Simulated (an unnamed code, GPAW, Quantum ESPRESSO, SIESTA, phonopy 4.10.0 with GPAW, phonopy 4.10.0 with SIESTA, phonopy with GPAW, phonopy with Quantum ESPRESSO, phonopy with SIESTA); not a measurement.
# NbB2 (P6/mmm): zone-centre modes from displaced atoms, part 2 of 2

Aim: the zone-centre modes of NbB2 (P6/mmm) from the forces on displaced atoms, in more than one program.

Quantum ESPRESSO 7.5; DFT LDA, scalar-relativistic, plane waves, JTH PAW pseudopotentials (first level; the others are named where they enter).

So far, highest optical zone-centre mode (no LO-TO term) (cm⁻¹): step 5 (from forces to phonons, Quantum ESPRESSO LDA (own cell)) 817.

### Step 8. Force constants by phonopy, GPAW LDA (own cell)

Level of this step: DFT LDA, scalar-relativistic, plane waves, GPAW PAW setups (phonopy 4.10.0 with GPAW).

File phonons.py:

```python
import numpy as np
import phonopy

ph = phonopy.load('phonopy_disp.yaml', produce_fc=False, is_nac=False)
f = np.load('forces.npy')
ph.forces = f - f.mean(axis=1, keepdims=True)
ph.produce_force_constants()
ph.symmetrize_force_constants()
ph.run_qpoints([[0, 0, 0]])
print('THz', np.round(ph.qpoints.frequencies[0], 3))
ph.set_irreps([0, 0, 0], degeneracy_tolerance=0.05)
ph.show_irreps()
```

Run with:

```
$ python phonons.py
```

The program printed:

```text
THz [-0.    -0.    -0.    12.992 12.992 14.847 16.926 24.546 24.546]

-------------------------------
  Irreducible representations
-------------------------------
q-point: [0. 0. 0.]
Point group: 6/mmm
Point group at q-point: 6/mmm

Original rotation matrices:

     1         2         3         4         5         6
 --------  --------  --------  --------  --------  --------
  1  0  0  -1  0  0   1 -1  0  -1  1  0   0 -1  0   0  1  0
  0  1  0   0 -1  0   1  0  0  -1  0  0   1 -1  0  -1  1  0
  0  0  1   0  0 -1   0  0  1   0  0 -1   0  0  1   0  0 -1

     7         8         9        10        11        12
 --------  --------  --------  --------  --------  --------
 -1  0  0   1  0  0  -1  1  0   1 -1  0   0  1  0   0 -1  0
  0 -1  0   0  1  0  -1  0  0   1  0  0  -1  1  0   1 -1  0
  0  0  1   0  0 -1   0  0  1   0  0 -1   0  0  1   0  0 -1

    13        14        15        16        17        18
 --------  --------  --------  --------  --------  --------
  0 -1  0   0  1  0  -1  0  0   1  0  0  -1  1  0   1 -1  0
 -1  0  0   1  0  0  -1  1  0   1 -1  0   0  1  0   0 -1  0
  0  0 -1   0  0  1   0  0 -1   0  0  1   0  0 -1   0  0  1

    19        20        21        22        23        24
 --------  --------  --------  --------  --------  --------
  0  1  0   0 -1  0   1  0  0  -1  0  0   1 -1  0  -1  1  0
  1  0  0  -1  0  0   1 -1  0  -1  1  0   0 -1  0   0  1  0
  0  0 -1   0  0  1   0  0 -1   0  0  1   0  0 -1   0  0  1

Transformation matrix:

 1.000  0.000  0.000
 0.000  1.000  0.000
 0.000  0.000  1.000

Rotation matrices after transformation matrix:

     E         i        C6        S3        C3        S6
 --------  --------  --------  --------  --------  --------
  1  0  0  -1  0  0   1 -1  0  -1  1  0   0 -1  0   0  1  0
  0  1  0   0 -1  0   1  0  0  -1  0  0   1 -1  0  -1  1  0
  0  0  1   0  0 -1   0  0  1   0  0 -1   0  0  1   0  0 -1

    C2        sgh       C3        S6        C6        S3
 --------  --------  --------  --------  --------  --------
 -1  0  0   1  0  0  -1  1  0   1 -1  0   0  1  0   0 -1  0
  0 -1  0   0  1  0  -1  0  0   1  0  0  -1  1  0   1 -1  0
  0  0  1   0  0 -1   0  0  1   0  0 -1   0  0  1   0  0 -1

   C2''       sgv       C2'       sgd      C2''       sgv
 --------  --------  --------  --------  --------  --------
  0 -1  0   0  1  0  -1  0  0   1  0  0  -1  1  0   1 -1  0
 -1  0  0   1  0  0  -1  1  0   1 -1  0   0  1  0   0 -1  0
  0  0 -1   0  0  1   0  0 -1   0  0  1   0  0 -1   0  0  1

    C2'       sgd      C2''       sgv       C2'       sgd
 --------  --------  --------  --------  --------  --------
  0  1  0   0 -1  0   1  0  0  -1  0  0   1 -1  0  -1  1  0
  1  0  0  -1  0  0   1 -1  0  -1  1  0   0 -1  0   0  1  0
  0  0 -1   0  0  1   0  0 -1   0  0  1   0  0 -1   0  0  1

Character table:

  1 (  -0.000): Not found. Try adjusting tolerance value in IRREPS.
    ( 3,   0.0) ( 3, 180.0) ( 2,   0.0) ( 2, 180.0) ( 0,   0.0) ( 0,   0.0)
    ( 1, 180.0) ( 1,   0.0) ( 0,   0.0) ( 0,   0.0) ( 2,   0.0) ( 2, 180.0)
    ( 1, 180.0) ( 1,   0.0) ( 1, 180.0) ( 1,   0.0) ( 1, 180.0) ( 1,   0.0)
    ( 1, 180.0) ( 1,   0.0) ( 1, 180.0) ( 1,   0.0) ( 1, 180.0) ( 1,   0.0)

  4 (  12.992): E1u
    ( 2,   0.0) ( 2, 180.0) ( 1,   0.0) ( 1, 180.0) ( 1, 180.0) ( 1,   0.0)
    ( 2, 180.0) ( 2,   0.0) ( 1, 180.0) ( 1,   0.0) ( 1,   0.0) ( 1, 180.0)
    ( 0,   0.0) ( 0,   0.0) ( 0,   0.0) ( 0,   0.0) ( 0,   0.0) ( 0,   0.0)
    ( 0,   0.0) ( 0,   0.0) ( 0,   0.0) ( 0,   0.0) ( 0,   0.0) ( 0,   0.0)

  6 (  14.847): A2u
    ( 1,   0.0) ( 1, 180.0) ( 1,   0.0) ( 1, 180.0) ( 1,   0.0) ( 1, 180.0)
    ( 1,   0.0) ( 1, 180.0) ( 1,   0.0) ( 1, 180.0) ( 1,   0.0) ( 1, 180.0)
    ( 1, 180.0) ( 1,   0.0) ( 1, 180.0) ( 1,   0.0) ( 1, 180.0) ( 1,   0.0)
    ( 1, 180.0) ( 1,   0.0) ( 1, 180.0) ( 1,   0.0) ( 1, 180.0) ( 1,   0.0)

  7 (  16.926): B1g
    ( 1,   0.0) ( 1,   0.0) ( 1, 180.0) ( 1, 180.0) ( 1,   0.0) ( 1,   0.0)
    ( 1, 180.0) ( 1, 180.0) ( 1,   0.0) ( 1,   0.0) ( 1, 180.0) ( 1, 180.0)
    ( 1, 180.0) ( 1, 180.0) ( 1,   0.0) ( 1,   0.0) ( 1, 180.0) ( 1, 180.0)
    ( 1,   0.0) ( 1,   0.0) ( 1, 180.0) ( 1, 180.0) ( 1,   0.0) ( 1,   0.0)

  8 (  24.546): E2g
    ( 2,   0.0) ( 2,   0.0) ( 1, 180.0) ( 1, 180.0) ( 1, 180.0) ( 1, 180.0)
    ( 2,   0.0) ( 2,   0.0) ( 1, 180.0) ( 1, 180.0) ( 1, 180.0) ( 1, 180.0)
    ( 0,   0.0) ( 0,   0.0) ( 0,   0.0) ( 0,   0.0) ( 0,   0.0) ( 0,   0.0)
    ( 0,   0.0) ( 0,   0.0) ( 0,   0.0) ( 0,   0.0) ( 0,   0.0) ( 0,   0.0)
```

Numbers from this step:

```
highest optical zone-centre mode (no LO-TO term) : 818.8 cm⁻¹
lowest optical zone-centre mode                  : 433.4 cm⁻¹
```

No LO-TO term; unit eigenvectors of the mass-weighted matrix. Modes at Γ, with each element's share of the kinetic energy:

```tsv
mode	frequency (cm⁻¹)	Nb %	B %
1	0.0	81	19
2	0.0	81	19
3	0.0	81	19
4	433.4	19	81
5	433.4	19	81
6	495.2	19	81
7	564.6	0	100
8	818.8	0	100
9	818.8	0	100
```

The highest optical mode goes from 817.1 cm⁻¹ in the first level to 818.8 cm⁻¹, in a cell 0.5 % smaller.

### Step 9. The two compared: Quantum ESPRESSO LDA JTH PAW 40 (own cell) and GPAW LDA 650 (own cell)

Modes are matched by rank at each shared wavevector, so modes of unlike symmetry can be paired where their order differs.

Numbers from this step:

```
root-mean-square difference : 2.03 cm⁻¹
largest difference          : 4.17 cm⁻¹
```

Mode numbers are those of the first run; the acoustic modes at Γ are left out. Frequencies side by side, by row:

```tsv
q (reciprocal lattice)	mode	Quantum ESPRESSO LDA JTH PAW 40 (own cell) (cm⁻¹)	GPAW LDA 650 (own cell) (cm⁻¹)
0 0 0	4	433.3	433.4
0 0 0	5	433.3	433.4
0 0 0	6	496.5	495.2
0 0 0	7	560.4	564.6
0 0 0	8	817.1	818.8
0 0 0	9	817.1	818.8
```

The largest difference on the solved modes is 4.2 cm⁻¹, 0.51 % of the first level's highest frequency, between 560 and 565 cm⁻¹ as paired by rank.

### Step 10. Relaxing the cell, SIESTA LDA DZP

A level has its own equilibrium cell, which is sought here; levels that aren't relaxed below take the first one's cell. Strictly confined atomic orbitals (DZP) keep the basis small; forces then carry an error of the basis and a ripple from the real-space grid.

This step: DFT LDA, numerical atomic orbitals (DZP), PseudoDojo norm-conserving pseudopotentials converted to PSML (SIESTA 5.4.2).

File relax.py:

```python
import os
import numpy as np
from ase.io import read, write
from ase.units import Rydberg
from ase.calculators.siesta import Siesta
from ase.calculators.siesta.parameters import Species
from ase.constraints import FixSymmetry
from ase.optimize import BFGS
from ase.filters import FrechetCellFilter

def calculator(label):
    return Siesta(label='siesta', directory=label, command='mpirun -n 4 siesta < PREFIX.fdf > PREFIX.out', xc='PW92', basis_set='DZP',
                  energy_shift=0.005 * Rydberg, mesh_cutoff=800 * Rydberg, spin='non-polarized', pseudo_path=os.path.abspath('pseudo'), symlink_pseudos=True,
                  species=[Species(symbol=e, basis_set='DZP', pseudopotential=e + '.psml') for e in ['Nb', 'B']],
                  fdf_arguments={'kgrid.MonkhorstPack': ['15 0 0 0.0', '0 15 0 0.0', '0 0 12 0.0'], 'SCF.DM.Tolerance': 1e-6, 'MaxSCFIterations': 200, 'SCF.MustConverge': True,
                                 'ElectronicTemperature': '0.1 eV', 'SCF.Mixer.Weight': 0.2, 'SCF.Mixer.History': 8, 'Diag.ParallelOverK': True,
                                 'Grid.CellSampling': ['0.5 0.5 0.0', '0.5 0.0 0.5', '0.0 0.5 0.5']})

atoms = read('POSCAR')
atoms.set_constraint(FixSymmetry(atoms, symprec=1e-3))
atoms.calc = calculator('relax')
opt = BFGS(FrechetCellFilter(atoms), trajectory='relax.traj')
if not opt.run(fmax=0.002, steps=80):
    raise RuntimeError('relaxation not converged')
print('cell', atoms.cell.cellpar().round(4), 'volume per atom', round(atoms.get_volume() / len(atoms), 4))
```

File POSCAR:

```
Nb B 
 1.0000000000000000
     3.0724282658749988    0.0000000000000000    0.0000000000000000
    -1.5362141079374998    2.6608009439868754    0.0000000000000000
     0.0000000000000000    0.0000000000000000    3.2777976999999998
 Nb  B  
   1   2
Direct
  0.0000000000000000  0.0000000000000000  0.0000000000000000
  0.3333333333333333  0.6666666666666666  0.5000000000000000
  0.6666666666666666  0.3333333333333333  0.5000000000000000
```

Run with:

```
$ python relax.py
```

The program printed:

```text
[clock times left out]
Step          Energy          fmax
BFGS:    0    -1859.136990        0.142732
BFGS:    1    -1859.137646        0.118163
BFGS:    2    -1859.139824        0.099535
BFGS:    3    -1859.139996        0.083491
BFGS:    4    -1859.140367        0.010549
BFGS:    5    -1859.140375        0.002105
BFGS:    6    -1859.140376        0.000257
cell [  3.0889   3.0889   3.2522  90.      90.     120.    ] volume per atom 8.958
```

Step by step:

```tsv
step	energy less that of the first step (eV)	largest force (eV/Å)	volume (Å³)
1	0.0000	0.0001	26.80
2	-0.0007	0.0001	26.82
3	-0.0028	0.0001	26.96
4	-0.0030	0.0001	26.95
5	-0.0034	0.0000	26.89
6	-0.0034	0.0000	26.88
7	-0.0034	0.0000	26.87
```

```tsv
conventional cell, symmetrised	before	after	change
a (Å)	3.072	3.089	+0.5 %
b (Å)	3.072	3.089	+0.5 %
c (Å)	3.278	3.252	-0.8 %
volume (Å³/atom)	8.93	8.96	+0.3 %
```

Final coordinates:

```xyz
3
Lattice="3.0889 0.0000 0.0000 -1.5445 2.6751 0.0000 0.0000 0.0000 3.2522" Properties=species:S:1:pos:R:3 pbc="T T T"
Nb    0.0000    0.0000    0.0000
B     0.0000    1.7834    1.6261
B     1.5445    0.8917    1.6261
```

Numbers from this step:

| Property | Result |
| --- | --- |
| volume per atom | 8.958 Å³ |

Its volume is 0.3 % above that of the first level.

### Step 11. Displaced cells, SIESTA LDA DZP (own cell)

File forces.py:

```python
import os
import numpy as np
from ase.io import read, write
from ase.units import Rydberg
from ase.calculators.siesta import Siesta
from ase.calculators.siesta.parameters import Species
from glob import glob

def calculator(label):
    return Siesta(label='siesta', directory=label, command='mpirun -n 4 siesta < PREFIX.fdf > PREFIX.out', xc='PW92', basis_set='DZP',
                  energy_shift=0.005 * Rydberg, mesh_cutoff=800 * Rydberg, spin='non-polarized', pseudo_path=os.path.abspath('pseudo'), symlink_pseudos=True,
                  species=[Species(symbol=e, basis_set='DZP', pseudopotential=e + '.psml') for e in ['Nb', 'B']],
                  fdf_arguments={'kgrid.MonkhorstPack': ['15 0 0 0.0', '0 15 0 0.0', '0 0 12 0.0'], 'SCF.DM.Tolerance': 1e-6, 'MaxSCFIterations': 200, 'SCF.MustConverge': True,
                                 'ElectronicTemperature': '0.1 eV', 'SCF.Mixer.Weight': 0.2, 'SCF.Mixer.History': 8, 'Diag.ParallelOverK': True,
                                 'Grid.CellSampling': ['0.5 0.5 0.0', '0.5 0.0 0.5', '0.0 0.5 0.5']})

forces = []
for name in sorted(glob('POSCAR-*')):
    atoms = read(name, format='vasp')
    atoms.calc = calculator(name.replace('POSCAR', 'disp'))
    forces.append(atoms.get_forces())
    print(name, 'energy', round(atoms.get_potential_energy(), 6), 'eV  largest force', round(float(abs(forces[-1]).max()), 5), 'eV/A', flush=True)
np.save('forces.npy', np.array(forces))
```

File POSCAR:

```
Nb B 
 1.0000000000000000
     3.0889412788695987    0.0000000000000000    0.0000000000000000
    -1.5444706144347995    2.6751016327332220    0.0000000000000000
     0.0000000000000000    0.0000000000000000    3.2522296000000002
 Nb  B  
   1   2
Direct
  0.0000000000000000  0.0000000000000000  0.0000000000000000
  0.3333333333333333  0.6666666666666665  0.5000000000000000
  0.6666666666666666  0.3333333333333333  0.5000000000000000
```

File displace.py:

```python
import phonopy
from phonopy.interface.calculator import read_crystal_structure, write_supercells_with_displacements

cell, info = read_crystal_structure('POSCAR', interface_mode='vasp')
ph = phonopy.Phonopy(cell, supercell_matrix=[1, 1, 1], primitive_matrix='P')
ph.generate_displacements(distance=0.02)
write_supercells_with_displacements('vasp', ph.supercell, ph.supercells_with_displacements)
ph.save('phonopy_disp.yaml')
print(len(ph.supercells_with_displacements), 'displaced supercells of', len(ph.supercell), 'atoms')
```

Run with:

```
$ python displace.py
$ python forces.py
```

The program printed:

```text
POSCAR-001 energy -1859.107098 eV  largest force 0.23786 eV/A
POSCAR-002 energy -1859.10731 eV  largest force 0.2324 eV/A
```

Worked out from the results:

```yaml
net_force_left_over_by_displaced_cell: 1.20e-4, 9.00e-5 eV/Å
```

The largest force component is 0.24 eV/Å.

### Step 12. Force constants by phonopy, SIESTA LDA DZP (own cell)

phonons.py is that of step 8.

Run with:

```
$ python phonons.py
```

The program printed:

```text
THz [-0.    -0.     0.    13.012 13.012 15.119 16.603 25.014 25.014]

-------------------------------
  Irreducible representations
-------------------------------
q-point: [0. 0. 0.]
Point group: 6/mmm
Point group at q-point: 6/mmm

Original rotation matrices:

     1         2         3         4         5         6
 --------  --------  --------  --------  --------  --------
  1  0  0  -1  0  0   1 -1  0  -1  1  0   0 -1  0   0  1  0
  0  1  0   0 -1  0   1  0  0  -1  0  0   1 -1  0  -1  1  0
  0  0  1   0  0 -1   0  0  1   0  0 -1   0  0  1   0  0 -1

     7         8         9        10        11        12
 --------  --------  --------  --------  --------  --------
[...]
13        14        15        16        17        18
 --------  --------  --------  --------  --------  --------
[...]
19        20        21        22        23        24
[...]
Transformation matrix:

 1.000  0.000  0.000
 0.000  1.000  0.000
 0.000  0.000  1.000

Rotation matrices after transformation matrix:

     E         i        C6        S3        C3        S6
[...]
C2        sgh       C3        S6        C6        S3
[...]
C2''       sgv       C2'       sgd      C2''       sgv
 --------  --------  --------  --------  --------  --------
[...]
C2'       sgd      C2''       sgv       C2'       sgd
 --------  --------  --------  --------  --------  --------
[...]
1  0  0  -1  0  0   1 -1  0  -1  1  0   0 -1  0   0  1  0
  0  0 -1   0  0  1   0  0 -1   0  0  1   0  0 -1   0  0  1

Character table:

  1 (  -0.000): Not found. Try adjusting tolerance value in IRREPS.
    ( 3,   0.0) ( 3, 180.0) ( 2,   0.0) ( 2, 180.0) ( 0,   0.0) ( 0,   0.0)
    ( 1, 180.0) ( 1,   0.0) ( 0,   0.0) ( 0,   0.0) ( 2,   0.0) ( 2, 180.0)
    ( 1, 180.0) ( 1,   0.0) ( 1, 180.0) ( 1,   0.0) ( 1, 180.0) ( 1,   0.0)
[...]
4 (  13.012): E1u
[...]
6 (  15.119): A2u
[...]
7 (  16.603): B1g
[...]
8 (  25.014): E2g
[...]
( 0,   0.0) ( 0,   0.0) ( 0,   0.0) ( 0,   0.0) ( 0,   0.0) ( 0,   0.0)
    ( 0,   0.0) ( 0,   0.0) ( 0,   0.0) ( 0,   0.0) ( 0,   0.0) ( 0,   0.0)
```

Worked out from the results:

- highest optical zone-centre mode (no LO-TO term): 834.4 cm⁻¹
- lowest optical zone-centre mode: 434.0 cm⁻¹

No LO-TO term; unit eigenvectors of the mass-weighted matrix. The modes at Γ (shares of kinetic energy by element, %):

```tsv
mode	frequency (cm⁻¹)	Nb %	B %
1	0.0	81	19
2	0.0	81	19
3	0.0	81	19
4	434.0	19	81
5	434.0	19	81
6	504.3	19	81
7	553.8	0	100
8	834.4	0	100
9	834.4	0	100
```

The highest optical mode goes from 817 cm⁻¹ in the first level to 834 cm⁻¹, in a cell 0.3 % larger.

### Step 13. The two compared: Quantum ESPRESSO LDA JTH PAW 40 (own cell) and SIESTA LDA DZP (own cell)

Modes are paired by rank here, not by symmetry.

Worked out from the results:

| Property | Result |
| --- | --- |
| root-mean-square difference | 10.82 cm⁻¹ |
| largest difference | 17.29 cm⁻¹ |

Mode numbers are those of the first run; the acoustic modes at Γ are left out. Frequencies side by side, by row:

```tsv
q (reciprocal lattice)	mode	Quantum ESPRESSO LDA JTH PAW 40 (own cell) (cm⁻¹)	SIESTA LDA DZP (own cell) (cm⁻¹)
0 0 0	4	433.3	434
0 0 0	5	433.3	434
0 0 0	6	496.5	504.3
0 0 0	7	560.4	553.8
0 0 0	8	817.1	834.4
0 0 0	9	817.1	834.4
```

The largest difference on the solved modes is 17.3 cm⁻¹, 2.1 % of the first level's highest frequency, between 817 and 834 cm⁻¹ as paired by rank.

### Step 14. The ladder

Results are set side by side.

Optical modes at the zone centre, no LO-TO term. Levels:

```tsv
level	volume (Å³/atom)	highest (cm⁻¹)	median (cm⁻¹)	lowest optical (cm⁻¹)	imaginary modes
Quantum ESPRESSO LDA JTH PAW 40 (own cell)	8.932	817.1	528.5	433.3	0
GPAW LDA 650 (own cell)	8.89	818.8	529.9	433.4	0
SIESTA LDA DZP (own cell)	8.958	834.4	529.1	434	0
```

The highest mode spans 817.1 to 834.4 cm⁻¹ over the rows.

### Step 15. Outcome

```yaml
space_group_after_relaxation: P6/mmm
highest_and_lowest_optical_mode_quantum_espresso_lda_jth_paw_40_own_cell: 817 and 433 cm⁻¹
highest_and_lowest_optical_mode_gpaw_lda_650_own_cell: 819 and 433 cm⁻¹
highest_and_lowest_optical_mode_siesta_lda_dzp_own_cell: 834 and 434 cm⁻¹
highest_optical_zone_centre_mode_no_lo_to_term_first_level: 817.1 cm⁻¹
```

With Quantum ESPRESSO LDA the optical modes of NbB2 at the zone centre run from 433 to 817 cm⁻¹, so it is stable at Γ. Each in its own relaxed cell, GPAW LDA 650 misses Quantum ESPRESSO LDA JTH PAW 40 by 0.25 %, and SIESTA LDA DZP, the farthest, misses it by 1.3 % of its highest frequency (root mean square). GPAW LDA 650 (own cell) and SIESTA LDA DZP (own cell) stand 1.3 % apart by the same measure. The levels ran on unlike k meshes (15×15×12 and 15×15×14), which enters the differences in a metal. Where modes are paired by rank, a crossing of modes can hide larger changes than these shares show. No row of the table has an imaginary mode at the zone centre; other wavevectors were not solved. These are harmonic frequencies at zero temperature: anharmonic shifts and linewidths and thermal expansion are left out. In a metal the frequencies hang on the k mesh and the smearing, most of all near Kohn anomalies. The runs are without spin polarisation, although the cell has an odd electron count or an open d or f shell, so a magnetic state was not tested. The unnamed code's run uses PAW files made for PBE under another functional. The electrons are smeared by 0.1 eV in the forces, which acts like an electron temperature; in a metal or semimetal, modes can move by several per cent with it and with the k mesh.

[Host names and launcher messages were left out of these logs when they were recorded.]

[Logs are printed without paths, hosts, clocks, repeated set-up lines and the standing remarks that a program may print on its own settings, such as how far it seeks lower states.]

[Hosts, paths, dates, database ids (printed as entryN), source tags and the programs' standing remarks are cut or masked in the printed files.]
